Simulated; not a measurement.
# Transport Debye temperature and temperature coefficient of resistivity of ScGa₃ from the Bloch-Grüneisen law

ScGa₃ is a cubic intermetallic metal, so a single number gives its resistivity at each temperature. Computing that number from first principles is costly, and it is usually done at a few temperatures only. A user of the result wants a formula for the temperatures between and just outside them, and the temperature coefficient near room temperature. We fit the high-temperature Bloch-Grüneisen law to five computed resistivities from 200 to 600 K, then test it at 150 K, a temperature kept out of the fit, beside a plain straight line.

## The high-temperature law

We start from the lowest-order variational solution of the Boltzmann equation, in which the field shifts the electron distribution in proportion to the electron velocity:

$$\rho(T)=C\,T\int_0^\infty\frac{d\omega}{\omega}\,\alpha^2F_{\rm tr}(\omega)\left[\frac{x/2}{\sinh(x/2)}\right]^2,\qquad x=\frac{\hbar\omega}{k_BT}.$$

Here $\alpha^2F_{\rm tr}$ is the phonon spectrum weighted by its power to degrade the current. The constant $C$ holds the density of states and the mean square velocity at the Fermi level. Taking $C$ as constant is the first approximation: these quantities must not change over a few $k_BT$. The second is that the phonons are harmonic, at fixed volume.

With $y=x/2$, $\sinh y/y=1+y^2/6+y^4/120+\dots$, and the inverse square is

$$\left(\frac{y}{\sinh y}\right)^2=1-\frac{y^2}{3}+\frac{y^4}{15}-\dots=1-\frac{x^2}{12}+\frac{x^4}{240}-\dots$$

We define the moments

$$\mu_n=\frac{\int d\omega\,(\alpha^2F_{\rm tr}/\omega)\,(\hbar\omega/k_B)^n}{\int d\omega\,\alpha^2F_{\rm tr}/\omega},\qquad A=C\int\frac{d\omega}{\omega}\,\alpha^2F_{\rm tr}.$$

Integration term by term gives

$$\rho=AT\left[1-\frac{\mu_2}{12T^2}+\frac{\mu_4}{240T^4}-\dots\right].$$

The third approximation is the Bloch-Grüneisen spectrum, $\alpha^2F_{\rm tr}\propto\omega^4$ up to $k_B\theta_R/\hbar$. The weight $\alpha^2F_{\rm tr}/\omega$ is then $\omega^3$, and

$$\mu_2=\frac{\theta_R^6/6}{\theta_R^4/4}=\frac23\theta_R^2,\qquad \mu_4=\frac{\theta_R^8/8}{\theta_R^4/4}=\frac12\theta_R^4.$$

Hence

$$\rho=AT\left[1-\frac{\theta_R^2}{18T^2}+\frac{\theta_R^4}{480T^4}-\dots\right].$$

The fourth approximation drops the $T^{-4}$ term and all later ones. Dividing by $T$ then gives a straight line:

$$Y=a+bX,\quad Y=\frac{10^3\rho}{T},\quad X=\frac{10^6}{T^2},\quad a=10^3A,\quad b=-\frac{10^3A\,\theta_R^2}{18\times10^6}.$$

With $\rho$ in µΩ cm and $T$ in K, $Y$ is in $10^{-3}$ µΩ cm/K, $X$ in $10^{-6}$ K⁻² and $b$ in $10^3$ µΩ cm K.

## Fitting the five resistivities

The resistivities come from density-functional theory with the PBEsol functional. Starting structures of one or more of the runs were taken from the Crystallography Open Database.

| quantity | symbol | value | unit | origin |
| --- | --- | --- | --- | --- |
| withheld temperature | $T^*$ | 150 | K | setting of the series |
| resistivity at 200 K (from the table) | $\rho_1$ | 7.537 | µΩ cm | computed [1] |
| resistivity at 300 K (from the table) | $\rho_2$ | 11.900 | µΩ cm | computed [1] |

[1] Computed: unnamed code, DFT PBEsol, scalar-relativistic, plane waves, PAW.

In the next table $u=X-\bar X$ and $w=Y-\bar Y$. The sums of its last two columns are $S_{xx}$ and $S_{xy}$.

Fitted rows; u = X less its mean, w = Y less its mean; the sums of the last two columns are S_xx and S_xy (computed: unnamed code, DFT PBEsol, scalar-relativistic, plane waves, PAW):

| T (K) | ρ (µΩ cm) | X | Y | u | w | u² | u·w |
| --- | --- | --- | --- | --- | --- | --- | --- |
| 200 | 7.537 | 25.000 | 37.685 | 15.1722 | −1.9000 | 230.20 | −28.827 |
| 300 | 11.900 | 11.111 | 39.667 | 1.2832 | 0.0820 | 1.65 | 0.105 |
| 400 | 16.060 | 6.250 | 40.150 | −3.5778 | 0.5650 | 12.80 | −2.021 |
| 500 | 20.120 | 4.000 | 40.240 | −5.8278 | 0.6550 | 33.96 | −3.817 |
| 600 | 24.110 | 2.778 | 40.183 | −7.0498 | 0.5980 | 49.70 | −4.216 |
| sum |  | 49.139 | 197.925 |  |  | 328.31 | −38.776 |
| mean |  | 9.8278 | 39.5850 |  |  |  |  |

Least squares gives the slope and intercept of the linearised law:

$$b=\frac{S_{xy}}{S_{xx}}=\frac{-38.776}{328.31}=-0.118,$$

$$a=\bar Y-b\bar X=39.5850+0.118\times9.8278=40.7447.$$

The limiting slope of $\rho$ against $T$ is therefore $A=a/10^3$, or about 0.041 µΩ cm/K.

Residuals of the line, Y less (intercept + slope × X) (arithmetic):

| X | Y | line | residual |
| --- | --- | --- | --- |
| 25.000 | 37.685 | 37.7947 | −0.1097 |
| 11.111 | 39.667 | 39.4336 | 0.2334 |
| 6.250 | 40.150 | 40.0072 | 0.1428 |
| 4.000 | 40.240 | 40.2727 | −0.0327 |
| 2.778 | 40.183 | 40.4169 | −0.2339 |

For the scatter about the line, we square the five residuals $r_i$, add them, divide by $n-2=3$ and take the root:

$$s=\sqrt{\frac{\sum r_i^2}{n-2}}=0.22.$$

The transport Debye temperature follows from the ratio of slope to intercept:

$$\theta_R=\sqrt{\frac{-18\times10^6\,b}{a}}=\sqrt{\frac{18\times10^6\times0.118}{40.7447}}=228\ \text{K}.$$

## Temperature coefficient at 293 K

The fitted law gives

$$\rho_{293}=\frac{293}{10^3}\left(40.7447-0.118\times\frac{10^6}{293^2}\right)=11.54\ \text{µΩ cm}.$$

The law has the form $\rho=AT+B/T$ with negative $B$, so $d\rho/dT=A-B/T^2$ and the correction changes sign:

$$\alpha_{293}=\frac{1}{\rho}\frac{d\rho}{dT}=\frac{40.7447+0.118\times10^6/293^2}{10^3\times11.54}=3.65\times10^{-3}\ \text{K}^{-1}.$$

This lies a little above $1/T\approx3.4\times10^{-3}$ K⁻¹, the value for strict proportionality.

## Prediction for 150 K

At the withheld temperature,

$$X^*=\frac{10^6}{150^2}=44.44,$$

$$\rho^*=\frac{150}{10^3}\,(40.7447-0.118\times44.44)=5.325\ \text{µΩ cm}.$$

The straight line through the two nearest fitted points gives

$$\rho^*_{\rm lin}=11.900+\frac{11.900-7.537}{300-200}\,(150-300)=5.356\ \text{µΩ cm}.$$

The standard error of prediction for $Y$ is

$$\sigma_{\rm pred}=s\sqrt{1+\frac1n+\frac{(X^*-\bar X)^2}{S_{xx}}}=0.22\sqrt{1+\frac15+\frac{(44.44-9.8278)^2}{328.31}}=0.48,$$

or about 0.07 µΩ cm in $\rho$ at 150 K.

## Further temperatures

The same calculation was made at other temperatures, which were not fitted.

Further members of the series, neither fitted nor withheld (outside the range of the series, or beyond five rows) (computed: unnamed code, DFT PBEsol, scalar-relativistic, plane waves, PAW):

| T (K) | ρ (µΩ cm) |
| --- | --- |
| 20 | 0.026 |
| 50 | 0.590 |
| 80 | 1.825 |
| 100 | 2.788 |
| 273 | 10.740 |
| 800 | 31.910 |

Three of them test the results above.

- **273 K.** Up to 300 K the resistivity rises by 1.160 µΩ cm in 27 K, or about 0.043 µΩ cm/K. Divided by 11.54 µΩ cm, this is about $3.7\times10^{-3}$ K⁻¹, in support of the fitted coefficient.
- **100 K.** Here $X=100$, and the law gives about 2.9 µΩ cm. The straight line gives about 3.2 µΩ cm. The computed value is 2.788 µΩ cm.
- **800 K.** Here $Y$ lies just below 40, under the 40.183 at 600 K, which is itself below the 40.240 at 500 K.

| step | symbol | value | unit |
| --- | --- | --- | --- |
| slope | $b$ | −0.118 | – |
| intercept, 10³A | $a$ | 40.7447 | – |
| scatter about the line | $s$ | 0.22 | – |
| transport Debye temperature | $\theta_R$ | 228 | K |
| resistivity at 293 K | $\rho_{293}$ | 11.54 | µΩ cm |
| temperature coefficient at 293 K | $\alpha_{293}$ | 3.65 | 10⁻³/K |
| X at the withheld temperature | $X^*$ | 44.44 | – |
| predicted resistivity, series | $\rho^*$ | 5.325 | µΩ cm |
| predicted resistivity, straight line through the two nearest fitted rows | $\rho^*_{\rm lin}$ | 5.356 | µΩ cm |
| standard error of Y at the withheld row | $\sigma_{\rm pred}$ | 0.48 | – |

| quantity | model | reference value | unit | model less reference |
| --- | --- | --- | --- | --- |
| ρ at 150 K, series | 5.325 | 5.221 (a) | µΩ cm | +0.10 (+2.0 %) |
| the same, straight line | 5.356 | 5.221 (a) | µΩ cm | +0.13 (+2.6 %) |
| θ_R, against the Debye temperature of the second moment of the phonon spectrum | 228 | 304 (b) | K | −76.0 (−25 %) |

(a) Full calculation of the withheld temperature, by the program, DFT PBEsol, scalar-relativistic, plane waves, PAW.

(b) Full calculation, as in [1].

## What the comparison shows

The reference at 150 K is the same kind of calculation as the fitted data. It tests the form of the law, not the agreement of the computed resistivity with experiment.

The law comes out 2.0 % high and the straight line 2.6 % high. The law's miss is between one and two standard errors, and the two predictions differ by less than one, so 150 K hardly separates them. The separation comes at 100 K, where the law is clearly closer.

The residuals show one reason why the law is high. They are negative at both ends and positive in the middle, so $Y$ bends downwards as a function of $X$. The omitted $T^{-4}$ term is positive and would bend it upwards, so it cannot be the cause. Nor can another phonon spectrum account for the fall of $\rho/T$ above 500 K: the bracket in the starting integral rises towards 1 on heating, so with constant $C$ the ratio $\rho/T$ can only rise. The cause must lie outside the formula, and the full calculation shows three departures from it. The density of states changes by about 10 % between 0.03 eV below and 0.03 eV above the Fermi level. The full solution of the Boltzmann equation falls below the lowest-order one by a margin that grows on heating, from about 0.3 % at 300 K to 1 % at 800 K. And the scattering mesh is not converged: between the two finest meshes the resistivity changes by about 9 % at 300 K and 6 % at 800 K. Their shares in the bend are not separated here.

The low hot points flatten the fitted line, which then runs too high on the cold side. The lowest-order solution adds to the excess there: in the full calculation it lies about 1.7 % above the full solution at 150 K and 6 % above it at 100 K. At 100 K the missing positive term partly offsets this excess, so the law's closeness there owes something to cancellation.

The same flattening lowers $\theta_R$. Between 200 and 300 K alone the slope is about $-0.14$, which would raise $\theta_R$ by roughly 20 K. Neglect of the $T^{-4}$ term, about 5 % of the first correction at 200 K, lowers $\theta_R$ by a few per cent more. These effects cover only part of the 76 K gap to the Debye temperature from the second moment of the phonon spectrum. A difference of definition adds roughly 20 K: the second moment of the full calculation's coupling spectrum, taken with the weight $\alpha^2F/\omega$ and put into $\mu_2=\frac23\theta_R^2$, gives about 280 K. The difference between the full and the lowest-order solution cannot account for the remainder, since between 200 and 300 K it raises $\theta_R$. The varying density of states and the unconverged mesh also act there, but their shares are not separated here.

The truncated law fails altogether on cooling. It turns negative below $\theta_R/\sqrt{18}$, about 54 K, while the computed resistivity stays positive. In a real sample, defects add a residual resistivity, and thermal expansion softens the phonons and bends $\rho$ upwards at high temperature.

## The limiting input

The resistivity at 200 K limits the accuracy, because that point supplies about 70 % of $S_{xx}$. Since $\sum u_i=0$, the slope is $b=\sum u_iY_i/S_{xx}$, and therefore $\partial b/\partial Y_i=u_i/S_{xx}$. An error of 1 % in $\rho(200\ \text{K})$ alone changes $b$ by about 15 %, $\theta_R\propto\sqrt{-b/a}$ by about 7 %, and the prediction for 150 K by about 2 %. The temperature coefficient is far less sensitive: a 10 % change in $\theta_R$ moves it by only about 1 %.

A relative error common to all five resistivities cancels in $\theta_R$ and $\alpha_{293}$ and passes in proportion into $A$ and $\rho^*$. What matters for $\theta_R$ is thus how evenly the scattering mesh is converged from one temperature to the next. The mesh changes given above differ between 300 and 800 K, so $\theta_R$ is less certain than the temperature coefficient.

Measured cost of this study's runs, whether or not they are used above (PBEsol, ScGa3, 4 atoms, cutoff 420 eV), all on 1 × NVIDIA GB200 with 16 threads of Arm Neoverse V2, shared host:

| run | k-mesh | q-mesh | dense mesh | wall time |
| --- | --- | --- | --- | --- |
| cell relaxation | 8×8×8 | – | – | 2.9 s |
| DFPT phonons and electron-phonon coupling | 12×12×12 | 3×3×3 | 20×20×20 | 42 s |
